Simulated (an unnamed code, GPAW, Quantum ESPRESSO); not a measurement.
# Angle-resolved view of monolayer PdS2, part 6 of 8

How far below the vacuum do the levels of monolayer PdS2 lie, and where along the normal do they sit? Spin–orbit coupling is left out of the bands unless a step names it.

unnamed code, Quantum ESPRESSO 7.5 and GPAW 26.7.0; DFT, PBEsol, plane-wave PAW, default files, scalar-relativistic (the session's first sound run).

So far, gap on the k-mesh (eV): step 3 (relaxing the atoms, PBEsol) 1.40; step 4 (bands by layer, PBEsol) 1.39; step 5 (Quantum ESPRESSO: self-consistent run) 1.39.

### 9. GPAW, plane waves

This step: DFT, PBEsol, PAW datasets of GPAW, plane waves, scalar-relativistic (GPAW 26.7.0).

GPAW, with its own PAW datasets and plane waves, is a further check on the main run's cell.

File run.py:

```python
import json
import numpy as np
from ase import Atoms
from ase.parallel import paropen
from gpaw import GPAW, PW, FermiDirac, Mixer, MixerDif, setup_paths

setup_paths.insert(0, '.')
atoms = Atoms(['S', 'S', 'Pd', 'Pd', 'S', 'S'],
              cell=[[5.357712, 0.0, 0.0], [0.0, 5.470529, 0.0], [0.0, 0.0, 16.12965]],
              scaled_positions=[[0.896107, 0.888468, 0.540297], [0.603893, 0.388468, 0.540297], [0.0, 0.5, 0.5], [0.5, 0.0, 0.5], [0.396107, 0.611532, 0.459703], [0.103893, 0.111532, 0.459703]],
              pbc=(True, True, True))
params = dict(mode=PW(420),
              xc='PBEsol',
              kpts={'size': (6, 6, 1), 'gamma': True},
              occupations=FermiDirac(0.02),
              nbands=-9,
              maxiter=200,
              txt='gs.txt',
              mixer=Mixer(0.05, 8, 80))
atoms.calc = calc = GPAW(**params)
atoms.get_potential_energy()
ef = calc.get_fermi_level()
nk, ns = len(calc.get_ibz_k_points()), calc.get_number_of_spins()
out = dict(free=atoms.get_potential_energy(force_consistent=True), ef=ef, nel=calc.get_number_of_electrons(), cell=atoms.cell[:], frac=atoms.get_scaled_positions(wrap=False),
           eig=[[calc.get_eigenvalues(k, s) for k in range(nk)] for s in range(ns)], forces=atoms.get_forces(apply_constraint=False))
out['v'] = calc.get_electrostatic_potential().mean(axis=(0, 1))
out['site_potential'] = calc.get_atomic_electrostatic_potentials()
dos = calc.dos(shift_fermi_level=False)
e = ef + np.arange(-30, 12, 0.05)
out['e'], out['dos'] = e - ef, dos.raw_dos(e, width=0.12)
kpts = [[0.5, 0.0, 0.0], [0.458333, 0.0, 0.0], [0.416667, 0.0, 0.0], [0.375, 0.0, 0.0], ..., [0.5, 0.041667, 0.0]]  # list cut here
bands = calc.fixed_density(kpts=kpts, symmetry='off', txt='bands.txt', convergence={'bands': -2})
out['band_e'] = [[bands.get_eigenvalues(k, s) for k in range(len(kpts))] for s in range(ns)]
bands.write('bands.gpw', mode='all')
with paropen('out.json', 'w') as f:
    json.dump(out, f, default=lambda a: a.tolist())
```

On the command line:

```
$ gpaw-setup -f PBEsol S > setup.log
$ gpaw-setup -f PBEsol Pd > setup.log
$ OMP_NUM_THREADS=1 mpirun -n 4 gpaw python run.py > run.log
```

Numbers of over 12 decimals in the logs are rounded to 6 here.

The program printed:

```text
__  _  _
 | _ |_)|_||  |
 |__||  | ||/\| - 26.7.0

units:  Angstrom and eV
cores:  4
OpenMP: True

Versions:

Paths:

Git-hashes:

OMP_NUM_THREADS: 1

Environment variables:
  GPAW_CPUPY:          False
  GPAW_DEBUG:          False
  GPAW_MPI_BACKEND:    cgpaw
  GPAW_MPI_OPTIONS:    None
  GPAW_NO_C_EXTENSION: False
  GPAW_NO_GPU_MPI:     False
  GPAW_TRACE:          False
  GPAW_USE_GPUS:       False

Input parameters:
  mode=PW(ecut=420.0),
  kpts=MonkhorstPack(size=(6, 6, 1), gamma=True),
  maxiter=200,
  mixer=Pulay(name='pulay', nmaxold=8, beta=0.05, weight=80, sigma=0.015, g_ss=None),
  nbands=-9,
  occupations=Occupations(name='fermi-dirac', width=0.02, fixmagmom=False),
  xc=XC(name='PBEsol')

Diagonalizing LCAO Hamiltonian
Converting LCAO to pw mode
    .------------.
   /|            |
  / |            |
 *  |            |
 |  |            |
 |  |            |
 |  |            |
 |  |            |
 |  |            |
 |  |            |
 |  |          S |
 | Pd     S      |
 |  |   S        |
 | S|  Pd        |
 |  |            |
 |  |            |
 |  |            |
 |  |            |
 |  |            |
 |  |            |
 |  .------------.
 | /            /
 |/            /
 *------------*

Atoms  # Å, Bohr magnetons
|   | symbol |        x |        y |        z |    initial magnetic moments |
|---|--------|----------|----------|----------|-----------------------------|
| 0 |      S | 4.801083 | 4.860390 | 8.714802 | ( 0.0000,  0.0000,  0.0000) |
| 1 |      S | 3.235485 | 2.125125 | 8.714802 | ( 0.0000,  0.0000,  0.0000) |
| 2 |     Pd | 0.000000 | 2.735264 | 8.064825 | ( 0.0000,  0.0000,  0.0000) |
| 3 |     Pd | 2.678856 | 0.000000 | 8.064825 | ( 0.0000,  0.0000,  0.0000) |
| 4 |      S | 2.122227 | 3.345404 | 7.414848 | ( 0.0000,  0.0000,  0.0000) |
| 5 |      S | 0.556629 | 0.610139 | 7.414848 | ( 0.0000,  0.0000,  0.0000) |

Unit cell  # Å
| periodic |        x |        y |         z |   lengths |    angles |
|----------|----------|----------|-----------|-----------|-----------|
|      yes | 5.357712 | 0.000000 |  0.000000 |  5.357712 | 90.000000 |
|      yes | 0.000000 | 5.470529 |  0.000000 |  5.470529 | 90.000000 |
|      yes | 0.000000 | 0.000000 | 16.129650 | 16.129650 | 90.000000 |

Number of symmetries: 2
Symmetry operations  # r_c * U_cc + t_c -> r_c
|   | kind |            matrix            |
|---|------|------------------------------|
| 0 |  E   |  1, 0, 0,  0, 1, 0,  0, 0, 1 |
| 1 |  i   | -1, 0, 0,  0,-1, 0,  0, 0,-1 |

BZ-sampling:
  Number of BZ points: 36
  Number of IBZ points: 20

  Monkhorst-Pack size: [6, 6, 1]
  Monkhorst-Pack shift: [0.083333, 0.083333, 0.0]

K-points  # in reciprocal-cell coordinates
|     |                                coordinates |     weight |
|-----|--------------------------------------------|------------|
|   0 | (  0.00000000,   0.00000000,   0.00000000) | 0.02777778 |
|   1 | (  0.00000000,   0.16666667,   0.00000000) | 0.05555556 |
|   2 | (  0.00000000,   0.33333333,   0.00000000) | 0.05555556 |
|   3 | (  0.00000000,   0.50000000,   0.00000000) | 0.02777778 |
|   4 | (  0.16666667,  -0.33333333,   0.00000000) | 0.05555556 |
|   5 | (  0.16666667,  -0.16666667,   0.00000000) | 0.05555556 |
|   6 | (  0.16666667,   0.00000000,   0.00000000) | 0.05555556 |
|   7 | (  0.16666667,   0.16666667,   0.00000000) | 0.05555556 |
|   8 | (  0.16666667,   0.33333333,   0.00000000) | 0.05555556 |
|   9 | (  0.16666667,   0.50000000,   0.00000000) | 0.05555556 |
| ... |                                            |            |
|  19 | (  0.50000000,   0.50000000,   0.00000000) | 0.02777778 |

Plane wave coefficients: 9266
Cutoff: 420.0 eV

Spin-components: 1 (collinear spins)
Bands:           37
Projectors:      32
Spin-degeneracy: 2
Datatype:        complex128

  Storage: CPU
  Wave functions: 109_342_400 bytes (27_335_600 per core)
  Projectors: 76_835_200 bytes (19_208_800 per core)

Parallelization:
  kpt:    4
  domain: 1
  band:   1

Density:
  Valence electrons: 56.0
  Components: 1
  Grid points: [27 27 80]
  Charge: 0.0  # |e|

Potential:
  Grid points: [27 27 80]

species:
  S:
    name:    Sulfur
    Z:       16.0
    valence: 6
    core:    10
    charge:  0.0  # [|e|]
    compensation charges:
      type: gauss
      rc: 0.24  # [Å]
      lmax: 2
    cutoffs:
      filter: 1.77  # [Å]
      core: 1.66  # [Å]
    projectors
    | kind |    occ | energy [eV] | rcut [Å] |
    |------|--------|-------------|----------|
    |   3s |  2.000 |     -17.192 |    0.974 |
    |   3p |  4.000 |      -6.978 |    0.979 |
    |    s |        |      10.020 |    0.974 |
    |    p |        |      20.234 |    0.979 |
    |    d |        |       0.000 |    0.900 |

    Using partial waves for S as LCAO basis

  Pd:
    name:    Palladium
    Z:       46.0
    valence: 16
    core:    30
    charge:  0.0  # [|e|]
    compensation charges:
      type: gauss
      rc: 0.38  # [Å]
      lmax: 2
    cutoffs:
      filter: 2.38  # [Å]
      core: 2.28  # [Å]
    projectors
    | kind |    occ | energy [eV] | rcut [Å] |
    |------|--------|-------------|----------|
    |   5s |  0.000 |      -3.290 |    1.228 |
    |   4p |  6.000 |     -51.151 |    1.360 |
    |   5p |  0.000 |      -0.235 |    1.360 |
    |   4d | 10.000 |      -4.049 |    1.228 |
    |    s |        |      23.922 |    1.228 |
    |    d |        |      23.162 |    1.228 |

    Using partial waves for Pd as LCAO basis

Reference energy: -317681.997690  # eV

eigensolver:
  PPCG
  Converge bands: occupied
  niter=2

density mixing:
  Pulay-Mixer
  Linear mixing parameters: 0.05
  Old densities: 8
  Fourier metric: weight=80, sigma=0.015

occupation numbers:
  Fermi-Dirac:
    width: 0.0200  # eV

poisson solver:
  ecut: 3360.0  # eV

xc functional:
  name: PBEsol with 2 nearest neighbor stencil

convergence criteria:
- Maximum [total energy] change in last 3 cyles: 0.0005 eV / valence electron
- Maximum integral of absolute [dens]ity change: 0.0001 electrons / valence electron
- Maximum integral of absolute [eigenst]ate change: 4e-08 eV^2 / valence electron
maximum number of iterations: 200

SCF iterations
|iter     |      energy | eigst |  dens |
|---------|-------------|-------|-------|
|iter:   1|  -34.357909 | +0.74 |       |
|iter:   2|  -31.800263 | -0.63 | -0.90 |
|iter:   3|  -28.398470 | -0.27 | -1.00 |
|iter:   4|  -28.388356 | -1.24 | -1.37 |
|iter:   5|  -28.173829 | -1.82 | -1.47 |
|iter:   6|  -28.163078 | -2.44 | -2.09 |
|iter:   7|  -28.160533c| -2.73 | -2.34 |
|iter:   8|  -28.160428c| -3.18 | -2.66 |
|iter:   9|  -28.160492c| -3.51 | -2.91 |
|iter:  10|  -28.160392c| -3.87 | -3.13 |
|iter:  11|  -28.160418c| -4.23 | -3.58 |
|iter:  12|  -28.160423c| -4.60 | -3.75 |
|iter:  13|  -28.160427c| -4.90 | -3.90 |
|iter:  14|  -28.160430c| -5.24 | -4.17c|
|iter:  15|  -28.160431c| -5.54 | -4.33c|
|iter:  16|  -28.160431c| -5.84 | -4.40c|
|iter:  17|  -28.160431c| -6.16 | -5.11c|
|iter:  18|  -28.160432c| -6.48 | -5.19c|
|iter:  19|  -28.160432c| -6.82 | -5.41c|
|iter:  20|  -28.160432c| -7.18 | -5.59c|
|iter:  21|  -28.160432c| -7.45c| -5.60c|

Converged in 21 steps
Energy contributions relative to reference atoms: (reference = -317681.997690)

Energy contributions:
  Kinetic:          12.775091
  Coulomb:         -21.994190
  Zero:             -0.076298
  External:          0.000000
  Xc:              -18.865035
  Entropy:          -0.000000
  Spinorbit:         0.000000
  ----------------------------
  Free energy:     -28.160432
  Extrapolated:    -28.160432

dipole moment: (-16.024122, -16.361543, 0.000002)  # |e|*Ang

Fermi level: -2.009
Eigenvalues  # (at kpt = [0.000, 0.000, 0.000])
| band index |      eig [eV] | occ [0-2] |
|------------|---------------|-----------|
|          0 |       -53.200 |     2.000 |
|        ... |               |           |
|         20 |        -5.627 |     2.000 |
|         21 |        -5.407 |     2.000 |
|         22 |        -5.054 |     2.000 |
|         23 |        -5.032 |     2.000 |
|         24 |        -4.363 |     2.000 |
|         25 |        -3.737 |     2.000 |
|         26 |        -3.659 |     2.000 |
|         27 |        -2.833 |     2.000 |
|         28 |        -0.643 |     0.000 |
|         29 |        -0.446 |     0.000 |
|         30 |        -0.200 |     0.000 |
|         31 |         0.500 |     0.000 |
|         32 |         1.834 |     0.000 |
|         33 |         2.027 |     0.000 |
|         34 |         2.527 |     0.000 |
|         35 |         3.250 |     0.000 |
|         36 |         3.831 |     0.000 |

Gap: 1.385 eV
Transition (v -> c):
  (s=0, k=12, n=27, [0.33, 0.00, 0.00]) -> (s=0, k=19, n=28, [0.50, 0.50, 0.00])
Direct/indirect transitions are different
Direct gap: 1.718 eV
Transition at: (s=0, k=12, n=27, [0.33, 0.00, 0.00])

Forces  # eV/Ang
|        x |        y |        z |
|----------|----------|----------|
|  0.02340 |  0.00051 |  0.04208 |  # S    0
| -0.02334 |  0.00047 |  0.04211 |  # S    1
|  0.00000 |  0.00000 |  0.00000 |  # Pd   2
|  0.00000 |  0.00000 |  0.00000 |  # Pd   3
|  0.02334 | -0.00047 | -0.04211 |  # S    4
| -0.02340 | -0.00051 | -0.04208 |  # S    5

```

Hardware: 4 MPI ranks of AMD EPYC 9R14 (Zen 4), shared host.

Numbers from this step:

```
free energy                                                         : -28.16 eV
Fermi energy                                                        : -2.009 eV
gap on the k-mesh                                                   : 1.385 eV
ionisation potential, upper face                                    : 5.581 eV
upper vacuum level less the lowest empty level (Kohn–Sham affinity) : 4.195 eV
ionisation potential, lower face                                    : 5.581 eV
```

A(k,E), total over k along the path and E. Zero: valence-band maximum.

Ten even steps from '_' (0.1 eV⁻¹) to '@' (8.1 eV⁻¹), each cell a mean:
```
----::....----::::::....::--------::..______________..----==
________....::--------::..________..::----==--==----::______
____________________________________________________________
____________..::::::..________________..--====----::..______
::----------....______..::::....----==::__________::::::::::
______..::----======--::..::::::____________________________
------::....______....----------==--::__________::--========
____________________________________..----------..__________
____________________________________________________________
....::::::::::::::..........______________________________..
::::::..________________..::----====::..________..==------::
____..::----------==------::::::--====**##++====::..________
####**++--::........::==****##**++++++++++##@@####%%%%%%##%%
==------============**++==----==--======##**++**##==::--====
++====--==++****####==--::________::==--::::....::--++++==++
====--::::--++++==::____..======**++==::....::::----==--====
__..--====--..__..::====------::..__________________________
==--------==--::::==--==========----::________..--====----==
__________..::----::....::::--======++######%%++::__________
==----------------==--::::..____________________::--==----==
__......::..________..::::::::::::....______________________
----::::::....::..::........::::::::::--==------==----------
```
Columns: k along the path (Å⁻¹) from 0 to 2.32; rows upwards: E (eV) from -6.88 to 5.42.

Peaks of A(k,E) at the labelled points: for each region the eleven nearest the zero at most, each over 6 % of that point's highest, and the highest may be left out; weight and spread sum the levels within three half widths or 0.3 eV, so near peaks share levels. Peaks of the spectral function, the first 40 of 132 rows:

```csv
point,weight on,E (eV),A (1/eV),weight near the peak,rms spread of levels (eV)
X,total,-5.42,12.8,2,0
X,total,-4.3,12.6,2,0
X,total,-3.42,12.84,2,0
X,total,-2.82,13.01,2,0
X,total,-2.34,13.02,2,0
X,total,-1.68,13.47,4,0.101
X,total,-1.48,13.39,4,0.101
X,total,-0.18,12.79,2,0
X,total,1.7,12.56,2,0
X,total,3.14,12.62,2,0
X,total,5.14,12.4,2,0
X,top,-5.42,0.975,0.152,0
X,top,-4.3,0.978,0.155,0
X,top,-3.42,1.846,0.29,0
X,top,-2.82,0.696,0.105,0
X,top,-2.34,0.633,0.096,0
X,top,-1.68,1.104,0.386,0.1
X,top,-1.48,1.477,0.386,0.1
X,top,-0.18,1.899,0.298,0
X,top,1.7,1.442,0.23,0
X,top,3.14,1.547,0.245,0
X,top,5.14,3.68,0.594,0
X,middle,-5.42,6.475,1.011,0
X,middle,-4.3,6.619,1.052,0
X,middle,-3.42,4.731,0.732,0
X,middle,-2.82,7.383,1.139,0
X,middle,-2.34,7.131,1.099,0
X,middle,-1.68,5.992,1.422,0.097
X,middle,-1.48,3.609,1.422,0.097
X,middle,-0.18,5.147,0.805,0
X,middle,1.7,5.011,0.798,0
X,middle,3.14,5.775,0.916,0
X,middle,5.14,2.306,0.371,0
Γ,total,-2.94,7.694,4,0.173
Γ,total,-2.8,7.683,3,0.152
Γ,total,-2.58,7.17,2,0.11
Γ,total,-2.22,12.34,2,0.011
Γ,total,-1.54,6.475,1,0
Γ,total,-0.9,8.462,2,0.039
Γ,total,-0.84,8.452,2,0.039
```

From the valence-band maximum. Table of planar mean, electrostatic potential by z:

```csv
z (Å),"planar mean, electrostatic potential (eV)"
0,5.58
1,5.58
2,5.58
3,5.58
4,5.58
5,5.56
6,5.15
7,-3.35
8,-14.9
9,-6.74
10,4.94
11,5.55
12,5.58
13,5.58
14,5.58
15,5.58
16,5.58
```

The DOS has structure finer than the step of the table below, so its rows give means over 0.5 eV, whole bins alone (the curve runs from -16.9 to 5.22 eV). Peaks (eV: height): -14.78: 7.35, -11.48: 7.47, -6.48: 9.89, -4.48: 7.15, -2.98: 7.64, -2.28: 10.2, -1.58: 11.1.

The DOS by E, zero at the valence-band maximum; means over each step:

```csv
E (eV),DOS (states/eV/cell)
-16.5,0
-16.0,0.0276
-15.5,1.78
-15.0,4.86
-14.5,1.33
-14.0,0
-13.5,0
-13.0,0
-12.5,6.0e-5
-12.0,1.06
-11.5,5.53
-11.0,1.40
-10.5,0.0149
-10.0,0
-9.5,0
-9.0,0
-8.5,0
-8.0,0
-7.5,0
-7.0,0.151
-6.5,5.89
-6.0,2.30
-5.5,3.88
-5.0,4.33
-4.5,5.84
-4.0,3.03
-3.5,4.31
-3.0,6.32
-2.5,7.88
-2.0,7.50
-1.5,9.28
-1.0,5.78
-0.5,3.17
0.0,2.34
0.5,0.00283
1.0,0.0441
1.5,3.20
2.0,4.13
2.5,2.45
3.0,4.79
3.5,1.38
4.0,4.8e-4
4.5,1.98
```

Levels are drawn here with a half width of 0.05 eV, so heights of A(k,E) don't compare between steps with other widths.

[end of part 6 of 8]

[Logs are printed without paths, hosts, clocks, repeated set-up lines and the standing remarks that a program may print on its own settings, such as how far it seeks lower states.]

[Hosts, paths, dates, database ids (printed as entryN), source tags and the programs' standing remarks are cut or masked in the printed files.]

[Maps of the electrostatic potential energy from the unnamed code leave out the sawtooth potential of an applied field or a dipole correction, so their vacuum need not be flat; work functions include it.]
